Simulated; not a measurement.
# Ga_i (6-fold void) in AlGaN2 (P3m1), charge 0

Aim: the structure, spin and electronic states of Ga_i (6-fold void) in AlGaN2 (P3m1) with charge 0. The model is a cell of 72 host atoms with 1 Ga put in.

Program: an electronic-structure code. Level of theory: plane-wave PAW DFT, PBEsol; relaxation and single points of a defect supercell. Results are calculated unless marked as measured.

**1. The structure**

The cell holds 73 atoms: 18 Al, 19 Ga and 36 N. Cell: a = 9.440 Å, b = 9.440 Å, c = 10.193 Å, α = 90.0°, β = 90.0°, γ = 120.0°. It derives from AlGaN2 (space group P3m1). Nearest the centre at fractional (0.209, 0.271, 0.152): Ga73 at 0.00 Å, N3 at 1.86 Å, N11 at 1.86 Å, Al37 at 1.86 Å, Ga2 at 1.86 Å, Ga10 at 1.86 Å, N36 at 1.93 Å, N51 at 2.80 Å.

Structure file:

```xyz
73
Lattice="9.4401 0.0000 0.0000 -4.7200 8.1753 0.0000 0.0000 0.0000 10.1926" Properties=species:S:1:pos:R:3 pbc="T T T"
Al    0.0000    0.0000    5.0939
Ga    1.5733    0.9084    2.5339
N     1.5733    0.9084    0.5736
N     0.0000    0.0000    3.1959
Al    0.0000    0.0000   10.1902
Ga    1.5733    0.9084    7.6302
N     1.5733    0.9084    5.6700
N     0.0000    0.0000    8.2923
Al   -1.5733    2.7251    5.0939
Ga    0.0000    3.6335    2.5339
N     0.0000    3.6335    0.5736
N    -1.5733    2.7251    3.1959
Al   -1.5733    2.7251   10.1902
Ga    0.0000    3.6335    7.6302
N     0.0000    3.6335    5.6700
N    -1.5733    2.7251    8.2923
Al   -3.1467    5.4502    5.0939
Ga   -1.5733    6.3586    2.5339
N    -1.5733    6.3586    0.5736
N    -3.1467    5.4502    3.1959
Al   -3.1467    5.4502   10.1902
Ga   -1.5733    6.3586    7.6302
N    -1.5733    6.3586    5.6700
N    -3.1467    5.4502    8.2923
Al    3.1467    0.0000    5.0939
Ga    4.7200    0.9084    2.5339
N     4.7200    0.9084    0.5736
N     3.1467    0.0000    3.1959
Al    3.1467    0.0000   10.1902
Ga    4.7200    0.9084    7.6302
N     4.7200    0.9084    5.6700
N     3.1467    0.0000    8.2923
Al    1.5733    2.7251    5.0939
Ga    3.1467    3.6335    2.5339
N     3.1467    3.6335    0.5736
N     1.5733    2.7251    3.1959
Al    1.5733    2.7251   10.1902
Ga    3.1467    3.6335    7.6302
N     3.1467    3.6335    5.6700
N     1.5733    2.7251    8.2923
Al    0.0000    5.4502    5.0939
Ga    1.5733    6.3586    2.5339
N     1.5733    6.3586    0.5736
N     0.0000    5.4502    3.1959
Al    0.0000    5.4502   10.1902
Ga    1.5733    6.3586    7.6302
N     1.5733    6.3586    5.6700
N     0.0000    5.4502    8.2923
Al    6.2934    0.0000    5.0939
Ga    7.8667    0.9084    2.5339
N     7.8667    0.9084    0.5736
N     6.2934    0.0000    3.1959
Al    6.2934    0.0000   10.1902
Ga    7.8667    0.9084    7.6302
N     7.8667    0.9084    5.6700
N     6.2934    0.0000    8.2923
Al    4.7200    2.7251    5.0939
Ga    6.2934    3.6335    2.5339
N     6.2934    3.6335    0.5736
N     4.7200    2.7251    3.1959
Al    4.7200    2.7251   10.1902
Ga    6.2934    3.6335    7.6302
N     6.2934    3.6335    5.6700
N     4.7200    2.7251    8.2923
Al    3.1467    5.4502    5.0939
Ga    4.7200    6.3586    2.5339
N     4.7200    6.3586    0.5736
N     3.1467    5.4502    3.1959
Al    3.1467    5.4502   10.1902
Ga    4.7200    6.3586    7.6302
N     4.7200    6.3586    5.6700
N     3.1467    5.4502    8.2923
Ga    0.6945    2.2177    1.5518
```

The host's dielectric constants go in as inputs: (5.11, 5.11, 5.28) for the electrons alone, (9.11, 9.11, 10.27) with the ions, from a response run on this crystal (DFPT, PBEsol) at that run's own cell.

The cell's shortest repeat is 9.4 Å.

Spin is on, and the cell's moment is fixed at 1 μB.

**2. Relaxing the atoms, PBEsol**

Random displacements of about 0.05 Å break the site symmetry at the start, so that the relaxation can reach a distorted minimum if there is one. Forces are taken at one point at (¼, ¼, ¼). The electron count is odd, so at least one spin is unpaired; this run locks the moment at 1 μB.

File q0_M1.relax/input.yaml:

```yaml
crystal:
  lattice:
    - [3.14668549, 0.0, 0.0]
    - [-1.57334275, 2.72510957, 0.0]
    - [0.0, 0.0, 5.09631801]
  atoms:
    - { symbol: Al, position: [0.0, 0.0, 0.99952902] }
    - { symbol: Ga, position: [0.66666667, 0.33333333, 0.4972043] }
    - { symbol: "N", position: [0.66666667, 0.33333333, 0.11255905] }
    - { symbol: "N", position: [0.0, 0.0, 0.62710764] }
  supercell: [3, 3, 2]
  defects:
    - { interstitial: { symbol: Ga, position: [0.209209, 0.271271, 0.152244] } }
basis:
  ecutwfc: 420
  xc_grid: 2
hamiltonian:
  xc: pbesol
kpoints:
  mp_grid: { grid: [1, 1, 1], shift: [0.25, 0.25, 0.25] }
magnetization:
  spin_polarized: true
  initial_magnetization: 1
  spin_locking: { lock_magnetization: hard }
scf:
  occupations: { method: fixed }
  max_iter: 60
output:
  forces: true
  charged_corrections: { epsilon: [5.11, 5.11, 5.28], static_epsilon: [9.11, 9.11, 10.27] }
relax:
  f_tol: 0.02
  max_steps: 80
  random_displacement: { amplitude: 0.05, seed: 7772 }
checkpoint:
  write: "../q0_M1.relax.run"
  compress: false
  write_wavefunctions: true
  write_every: 100000
```

On the command line:

```bash
> dft run input.yaml --threads 4 --pin off --max-ram 7536MiB --backend cpu --events-out ev --progress --plain --runs-dir out
```

Numbers of over 12 decimals in the logs are rounded to 6 here.

Log:

```text
[... repeated set-up lines and file paths are left out, and long positions are rounded to six places ...]
Engine: dft, aarch64-unknown-linux-gnu
Pseudopotentials: kind: paw
Pseudopotential: Al, paw, valence charge 3, recommended cutoff 420 eV (normal), Al.paw
Pseudopotential: Ga, paw, valence charge 13, recommended cutoff 420 eV (normal), Ga.paw
Pseudopotential: N, paw, valence charge 5, recommended cutoff 420 eV (normal), N.paw
Functional definition: PBEsol
  exchange = pbesol_x
  correlation = pbesol_c
Crystal: 73 atoms, lattice volume = 786.622 Å³
Basis set: ecut = 420 eV, 15335 PW (Γ), exchange–correlation on 128×128×144 points (8 copies of the dense FFT grid, shifted against one another)
Bands: 314, of which v1, the nominal top of the filled ones, is band 241 counted from 1 (240 counted from 0)
Symmetry: 1 space group operations
k-points: 1
Non-local potential: Al, projectors of the file, l = 0: 2, l = 1: 2, l = 2: 1
Non-local potential: Ga, projectors of the file, l = 0: 2, l = 1: 2, l = 2: 3, l = 3: 1
Non-local potential: N, projectors of the file, l = 0: 2, l = 1: 2, l = 2: 1
PAW form: soft (Blöchl's): semilocal exchange-correlation on the pseudo side does not see the compensation charge
PAW frozen core: Al, regenerated for the run's functional, and the local potential with it (the file was generated under x = pbe(κ = 0.804, μ = 0.219515), c = pbe(β = 0.066725))
PAW frozen core: Ga, regenerated for the run's functional, and the local potential with it (the file was generated under x = pbe(κ = 0.804, μ = 0.219515), c = pbe(β = 0.066725))
PAW frozen core: N, regenerated for the run's functional, and the local potential with it (the file was generated under x = pbe(κ = 0.804, μ = 0.219515), c = pbe(β = 0.066725))
PAW one-centre angular grid: Al, 110 points (default); XC on 64 Gauss nodes
PAW one-centre angular grid: Ga, 590 points (default); XC on 64 Gauss nodes
PAW one-centre angular grid: N, 110 points (default); XC on 64 Gauss nodes
Initial density: superposition of atomic densities (chi_scale 0.1, normalization cell, long waves kept (reshape's long-wave potential 0.32 eV rms))
Starting moments: Σ|m| = 1 μB on 73 of 73 sites
Initial wavefunctions: pseudopotential atomic-orbital guess
Functional: x = pbesol(κ = 0.804, μ = 0.123457), c = pbesol(β = 0.046)
SCF iter   1: F=—  HF=-94276.830439 eV  |F-HF|=—  |Δ(HF+E_count)|=         —  Δρ=5.63e-2 (↑5.62e-2 ↓5.63e-2)  dr2=1.11e2  dr2_m=1.55e-1  M=1.000 μB ∫|m|=1.033 μB  β_m=0.30  ethr=3.10e-3  ⟨swp⟩=4.0  Hψ=2058  notcnv=0  defer=140
preconditioner: auto → Resta (q_TF=auto, 2.514 Å⁻¹)  ε∞=4.1  [insulator: Δε(μ)=1.341 eV  Ē_g=16.602 eV  n_scr=212 (ndim 8)  ℏωp=29.0 eV  f_vac=0.000  ε∞_Penn≈4.1]
spin=Collinear: Resta preconditioning applied to the charge; magnetization (m = ρ↑ − ρ↓) channel mixes plain (no charge-response kernel on spin).
SCF iter   2: F=—  HF=-94253.241388 eV  |F-HF|=—  |Δ(HF+E_count)|=    2.36e1  Δρ=3.15e-2 (↑3.14e-2 ↓3.15e-2)  dr2=3.40e1  dr2_m=7.47e-2  M=1.000 μB ∫|m|=1.026 μB  β_m=0.46  ethr=3.10e-3  ⟨swp⟩=3.0  Hψ=1141  notcnv=0  defer=140
SCF iter   3: F=—  HF=-94243.544278 eV  |F-HF|=—  |Δ(HF+E_count)|=    9.70e0  Δρ=1.12e-2 (↑1.11e-2 ↓1.12e-2)  dr2=2.60e0  dr2_m=4.07e-3  M=1.000 μB ∫|m|=1.032 μB  β_m=0.66  ethr=3.10e-3  ⟨swp⟩=3.0  Hψ=884  notcnv=0  defer=138
SCF iter   4: F=—  HF=-94242.911581 eV  |F-HF|=—  |Δ(HF+E_count)|=   6.33e-1  Δρ=2.01e-3 (↑1.95e-3 ↓2.01e-3)  dr2=1.14e-1  dr2_m=2.75e-4  M=1.000 μB ∫|m|=1.049 μB  β_m=0.74  ethr=5.41e-4  ⟨swp⟩=3.0  Hψ=1129  notcnv=0  defer=143
SCF iter   5: F=—  HF=-94242.923854 eV  |F-HF|=—  |Δ(HF+E_count)|=   1.23e-2  Δρ=1.04e-3 (↑1.04e-3 ↓1.00e-3)  dr2=2.36e-2  dr2_m=3.99e-5  M=1.000 μB ∫|m|=1.053 μB  β_m=0.71  ethr=2.36e-5  ⟨swp⟩=3.0  Hψ=984  notcnv=0  defer=143
SCF iter   6: F=—  HF=-94242.921722 eV  |F-HF|=—  |Δ(HF+E_count)|=   2.13e-3  Δρ=2.81e-4 (↑2.70e-4 ↓2.81e-4)  dr2=1.79e-3  dr2_m=4.79e-6  M=1.000 μB ∫|m|=1.054 μB  β_m=0.74  ethr=4.91e-6  ⟨swp⟩=2.5  Hψ=981  notcnv=0  defer=143
SCF iter   7: F=—  HF=-94242.922560 eV  |F-HF|=—  |Δ(HF+E_count)|=   8.38e-4  Δρ=1.18e-4 (↑1.18e-4 ↓1.13e-4)  dr2=4.09e-4  dr2_m=1.06e-6  M=1.000 μB ∫|m|=1.054 μB  β_m=0.66  ethr=3.71e-7  ⟨swp⟩=2.0  Hψ=1113  notcnv=0  defer=143
SCF iter   8: F=—  HF=-94242.922502 eV  |F-HF|=—  |Δ(HF+E_count)|=   5.85e-5  Δρ=3.82e-5 (↑3.82e-5 ↓3.80e-5)  dr2=4.13e-5  dr2_m=6.82e-8  M=1.000 μB ∫|m|=1.054 μB  β_m=0.77  ethr=8.50e-8  ⟨swp⟩=2.0  Hψ=976  notcnv=0  defer=143
SCF iter   9: F=-94242.922525 eV  HF=-94242.922529 eV  |F-HF|=3.90e-6  |Δ(HF+E_count)|=   2.75e-5  Δρ=1.63e-5 (↑1.60e-5 ↓1.63e-5)  dr2=7.00e-6  dr2_m=5.84e-9  M=1.000 μB ∫|m|=1.054 μB  ethr=2.08e-9  ⟨swp⟩=4.0  Hψ=2079  notcnv=0
SCF 1 converged in 9 iterations: F = -94242.922525 eV  dr2 = 7.00e-6
  greatest PAW one-centre occupation: 0.997 electrons in one spin orbital (limit 2), on the Ga atom at site 72 (counted from 0), in its partial waves of l = 2
relax step   1: F+E_penalty+E_count = -94242.92252525 eV  Δ(F+E_penalty+E_count) = +0.000e0 eV  max|allowed force component| = 1.278e1 eV/Å  Δτ_max = 0.0000 Å  (9 SCF iters, dr2 threshold 1.00e-5 eV, accepted)
[... the SCF cycles and remarks between the steps are left out from here to the last step ...]
relax step   2: F+E_penalty+E_count = -94249.86498499 eV  Δ(F+E_penalty+E_count) = -6.942e0 eV  max|allowed force component| = 4.213e0 eV/Å  Δτ_max = 0.1955 Å  (7 SCF iters, dr2 threshold 1.00e-4 eV, accepted)
relax step   3: F+E_penalty+E_count = -94252.17398637 eV  Δ(F+E_penalty+E_count) = -2.309e0 eV  max|allowed force component| = 1.194e0 eV/Å  Δτ_max = 0.1581 Å  (7 SCF iters, dr2 threshold 1.00e-4 eV, accepted)
relax step   4: F+E_penalty+E_count = -94253.10660241 eV  Δ(F+E_penalty+E_count) = -9.326e-1 eV  max|allowed force component| = 8.997e-1 eV/Å  Δτ_max = 0.2000 Å  (7 SCF iters, dr2 threshold 1.00e-4 eV, accepted)
relax step   5: F+E_penalty+E_count = -94253.39736802 eV  Δ(F+E_penalty+E_count) = -2.908e-1 eV  max|allowed force component| = 8.638e-1 eV/Å  Δτ_max = 0.1984 Å  (7 SCF iters, dr2 threshold 6.50e-5 eV, accepted)
relax step   6: F+E_penalty+E_count = -94253.53393688 eV  Δ(F+E_penalty+E_count) = -1.366e-1 eV  max|allowed force component| = 5.276e-1 eV/Å  Δτ_max = 0.0487 Å  (6 SCF iters, dr2 threshold 1.00e-4 eV, accepted)
relax step   7: F+E_penalty+E_count = -94253.61988883 eV  Δ(F+E_penalty+E_count) = -8.595e-2 eV  max|allowed force component| = 4.219e-1 eV/Å  Δτ_max = 0.2000 Å  (7 SCF iters, dr2 threshold 1.00e-4 eV, accepted)
relax step   8: F+E_penalty+E_count = -94253.65482236 eV  Δ(F+E_penalty+E_count) = -3.493e-2 eV  max|allowed force component| = 1.352e-1 eV/Å  Δτ_max = 0.0504 Å  (5 SCF iters, dr2 threshold 6.64e-5 eV, accepted)
relax step   9: F+E_penalty+E_count = -94253.70268401 eV  Δ(F+E_penalty+E_count) = -4.786e-2 eV  max|allowed force component| = 3.805e-1 eV/Å  Δτ_max = 0.2000 Å  (8 SCF iters, dr2 threshold 1.88e-6 eV, accepted)
relax step  10: F+E_penalty+E_count = -94253.65930268 eV  Δ(F+E_penalty+E_count) = +4.338e-2 eV  max|allowed force component| = 1.219e0 eV/Å  Δτ_max = 0.1953 Å  (7 SCF iters, dr2 threshold 1.49e-5 eV, rejected (line search))
relax step  11: F+E_penalty+E_count = -94253.75475517 eV  Δ(F+E_penalty+E_count) = -5.207e-2 eV  max|allowed force component| = 1.436e-1 eV/Å  Δτ_max = 0.0977 Å  (9 SCF iters, accepted)
relax step  12: F+E_penalty+E_count = -94253.77086961 eV  Δ(F+E_penalty+E_count) = -1.611e-2 eV  max|allowed force component| = 2.596e-1 eV/Å  Δτ_max = 0.1000 Å  (7 SCF iters, dr2 threshold 2.93e-6 eV, accepted)
relax step  13: F+E_penalty+E_count = -94253.77371323 eV  Δ(F+E_penalty+E_count) = -2.844e-3 eV  max|allowed force component| = 1.965e-1 eV/Å  Δτ_max = 0.0724 Å  (6 SCF iters, dr2 threshold 9.59e-6 eV, accepted)
relax step  14: F+E_penalty+E_count = -94253.77414597 eV  Δ(F+E_penalty+E_count) = -4.327e-4 eV  max|allowed force component| = 1.569e-1 eV/Å  Δτ_max = 0.0451 Å  (5 SCF iters, dr2 threshold 2.21e-5 eV, accepted)
relax step  15: F+E_penalty+E_count = -94253.77491076 eV  Δ(F+E_penalty+E_count) = -7.648e-4 eV  max|allowed force component| = 1.869e-1 eV/Å  Δτ_max = 0.0586 Å  (5 SCF iters, dr2 threshold 1.41e-5 eV, accepted)
relax step  16: F+E_penalty+E_count = -94253.77934867 eV  Δ(F+E_penalty+E_count) = -4.438e-3 eV  max|allowed force component| = 6.433e-2 eV/Å  Δτ_max = 0.0272 Å  (5 SCF iters, dr2 threshold 2.23e-5 eV, accepted)
relax step  17: F+E_penalty+E_count = -94253.78123659 eV  Δ(F+E_penalty+E_count) = -1.888e-3 eV  max|allowed force component| = 1.324e-2 eV/Å  Δτ_max = 0.0085 Å  (6 SCF iters, dr2 threshold 4.90e-7 eV, accepted)
iter 1 solved again at ethr=9.26e-12 eV; its pass at ethr=3.10e-3 eV (dr2=4.45e-8 eV) is discarded
SCF iter   1: F=—  HF=-94253.781237 eV  |F-HF|=—  |Δ(HF+E_count)|=         —  Δρ=1.29e-6 (↑1.29e-6 ↓1.29e-6)  dr2=4.46e-8  dr2_m=3.85e-10  M=1.000 μB ∫|m|=1.074 μB  β_m=0.30  ethr=9.26e-12  ⟨swp⟩=1.0  Hψ=1418  notcnv=0  defer=139
SCF iter   2: F=-94253.781237 eV  HF=-94253.781237 eV  |F-HF|=6.37e-9  |Δ(HF+E_count)|=   5.70e-9  Δρ=9.15e-7 (↑9.15e-7 ↓8.99e-7)  dr2=2.25e-8  dr2_m=2.27e-10  M=1.000 μB ∫|m|=1.074 μB  ethr=9.26e-12  ⟨swp⟩=3.0  Hψ=1120  notcnv=0
SCF 18 converged in 2 iterations: F = -94253.781237 eV  dr2 = 2.25e-8
relax step  18: F+E_penalty+E_count = -94253.78123660 eV  Δ(F+E_penalty+E_count) = -8.964e-9 eV  max|allowed force component| = 1.323e-2 eV/Å  Δτ_max = 0.0000 Å  (2 SCF iters, accepted)
NSCF: frozen V_eff on 1 k-points
the band table was solved once a step of the walk had ended and its energy, with any forces and stress, was formed, with the checks that follow a solve (2733 applications of the Hamiltonian). They found nothing against the state; [...]
SCF converged after 2 iterations
Magnetization: 1.0000 μB (241.0000 up, 240.0000 down)
Absolute magnetization: 1.0792 μB (∫|ρ↑−ρ↓|, with the PAW one-centre terms)
Spin contamination: 0.0017 ħ² per cell (⟨S²⟩ above its minimum at these occupations)
Per-site moments (μB) at R_I (Å): [(0.000921804, 0.774909), (0.00509408, 0.795443), (0.035104, 0.783513), [... 70 left out ...]
Free energy (F): -94253.781237 eV
Harris-Foulkes:  -94253.781237 eV  (|F-HF|=6.37e-9)
Internal energy: -94253.781237 eV  (E = F + TS)
E sigma→0 (E₀):  -94253.781237 eV
Fermi energy:    11.660600 (↑ 11.660600, ↓ 10.472429) eV
--- Per-component energies (eV) ---
  E_band       = 82.028670
  E_kinetic    = 7439.238793
  E_local      = -47837.967039  (includes V_loc(G=0)·N_el)
  E_nonlocal   = 9988.248688
  E_hartree    = 21796.924571
  E_xc         = -4193.172870
  E_vxc        = -4419.584158  (∫ρ·V_xc dr)
  E_paw        = -49707.220322  (= ΣΔE_a)
  E_vpaw       = -8681.759201  (= ΣTr[D̂ρ^β])
  E_aug_tail   = 0.001996  (compensation charges beyond the density's cutoff)
  E_ewald      = -31757.587694
  E_core_change = 17.752639  (= ΣΔE_core)
  E_smearing   = -0.000000  (= −TS)
  E_closure    = -0.000000  (closes the sum)
  Σ components = -94253.781237   (vs F -94253.781237, Δ=0.00e0)
--- Forces (eV/Å), atoms counted from 1 ---
  atom   1  Al    -0.00097410    -0.00208127    -0.00426023
  atom   2  Ga    -0.00624045    -0.00056403     0.00188308
  atom   3  N      0.00330903     0.00142358    -0.00050269
  [... 1 atom left out ...]
  atom   5  Al    -0.00163593     0.00134284     0.00123007
  [... 4 atoms left out ...]
  atom  10  Ga    -0.00480531    -0.01133772    -0.00856989
  atom  11  N     -0.00292939     0.00843206     0.00459618
  [... 1 atom left out ...]
  atom  13  Al     0.00588836    -0.00358419     0.00796647
  [... 22 atoms left out ...]
  atom  36  N     -0.00121313    -0.00060149    -0.00858291
  atom  37  Al     0.00275960    -0.00830983     0.00101955
  [... 13 atoms left out ...]
  atom  51  N      0.00364188    -0.00511091    -0.00471980
  [... 21 atoms left out ...]
  atom  73  Ga    -0.00671297     0.00136161     0.00221719
  max |Σ_I F_I| component: 9.62e-5 eV/Å
--- Band table (eV) ---
  k-point 0 ↑: bands = ["-6.8776", "-6.6324", "-6.5664", "-6.4928", [... 306 left out ...] "17.9751", "17.9997", "18.0629", "18.1191"]
  k-point 0 ↓: bands = ["-6.8650", "-6.6196", "-6.5593", "-6.4731", [... 306 left out ...] "17.9912", "18.0170", "18.0792", "18.1380"]
--- Relaxed structure (18 steps of the walk, 17 accepted, 0 SCFs on fresh bases) ---
  F+E_penalty+E_count = -94253.78123660 eV   max|allowed force component| = 1.323e-2 eV/Å
  atoms:
    - { symbol: Al, position: [-0.000613, -0.002443, 0.499497] }
    - { symbol: Ga, position: [0.222229, 0.114838, 0.252731] }
    - { symbol: N, position: [0.226441, 0.111804, 0.049688] }
    [... 1 atom left out ...]
    - { symbol: Al, position: [-0.001059, -0.001863, 0.998476] }
    [... 4 atoms left out ...]
    - { symbol: Ga, position: [0.231984, 0.461473, 0.329992] }
    - { symbol: N, position: [0.217446, 0.434268, -0.014718] }
    [... 1 atom left out ...]
    - { symbol: Al, position: [-0.019227, 0.325298, 0.971901] }
    [... 22 atoms left out ...]
    - { symbol: N, position: [0.347918, 0.328365, 0.337948] }
    - { symbol: Al, position: [0.346920, 0.327967, 0.971717] }
    [... 13 atoms left out ...]
    - { symbol: N, position: [0.882648, 0.107680, 0.046736] }
    [... 21 atoms left out ...]
    - { symbol: Ga, position: [0.162173, 0.323219, 0.146349] }
```

Run time: 7 min. Hardware: 4 threads of Arm Neoverse V1, shared host; peak memory 2.8 GiB; 27 min of CPU time.

Step by step:

| step | energy less that of the first step (eV) | largest force component (eV/Å) |
| --- | --- | --- |
| 1 | 0.0000 | 12.7788 |
| 2 | -6.9425 | 4.2126 |
| 3 | -9.2515 | 1.1935 |
| 4 | -10.1841 | 0.8997 |
| 5 | -10.4748 | 0.8638 |
| 6 | -10.6114 | 0.5276 |
| 7 | -10.6974 | 0.4219 |
| 8 | -10.7323 | 0.1352 |
| 9 | -10.7802 | 0.3805 |
| 10 | -10.7368 | 1.2188 |
| 11 | -10.8322 | 0.1436 |
| 12 | -10.8483 | 0.2596 |
| 13 | -10.8512 | 0.1965 |
| 14 | -10.8516 | 0.1569 |
| 15 | -10.8524 | 0.1869 |
| 16 | -10.8568 | 0.0643 |
| 17 | -10.8587 | 0.0132 |
| 18 | -10.8587 | 0.0132 |

Relaxation step 10 was tried and not accepted.

The atoms that moved most (Å, from the sites as typed, ahead of the random displacement, the mean shift of all atoms taken out):

| atom | dx | dy | dz | length |
| --- | --- | --- | --- | --- |
| Ga10 | 0.017 | 0.137 | 0.834 | 0.845 |
| Ga73 | -0.684 | 0.422 | -0.056 | 0.805 |
| N11 | 0.008 | -0.086 | -0.719 | 0.724 |
| Al37 | 0.159 | -0.047 | -0.282 | 0.327 |
| Al13 | -0.138 | -0.068 | -0.280 | 0.319 |
| N36 | 0.167 | -0.043 | 0.253 | 0.306 |
| N44 | 0.010 | 0.213 | 0.204 | 0.295 |
| N12 | -0.143 | -0.026 | 0.251 | 0.291 |

The largest force component ends at 0.0132 eV/Å, within the tolerance of 0.02 eV/Å. The energy fell by 10.86 eV, counted from the randomly displaced start.

Neighbours of Ga73 at the end:

| atom | distance (Å) |
| --- | --- |
| N11 | 1.876 |
| Ga10 | 2.187 |
| Al13 | 2.475 |
| Al37 | 2.477 |
| Ga50 | 2.523 |
| Ga2 | 2.546 |
| N3 | 2.556 |
| N51 | 2.601 |
| N12 | 2.607 |
| N36 | 2.609 |

(Continued in part 2 of 2.)

[Logs are printed without paths, hosts, clocks, repeated set-up lines and the standing remarks that a program may print on its own settings, such as how far it seeks lower states.]

[Hosts, paths, dates, database ids (printed as entryN), source tags and the programs' standing remarks are cut or masked in the printed files.]

[A defect's name tells the site on which it was built; relaxed atoms can leave that site.]

[For some hosts the program warned that the k-mesh of the response run may be too coarse for force constants and the static dielectric constant; such warnings are not shown here.]
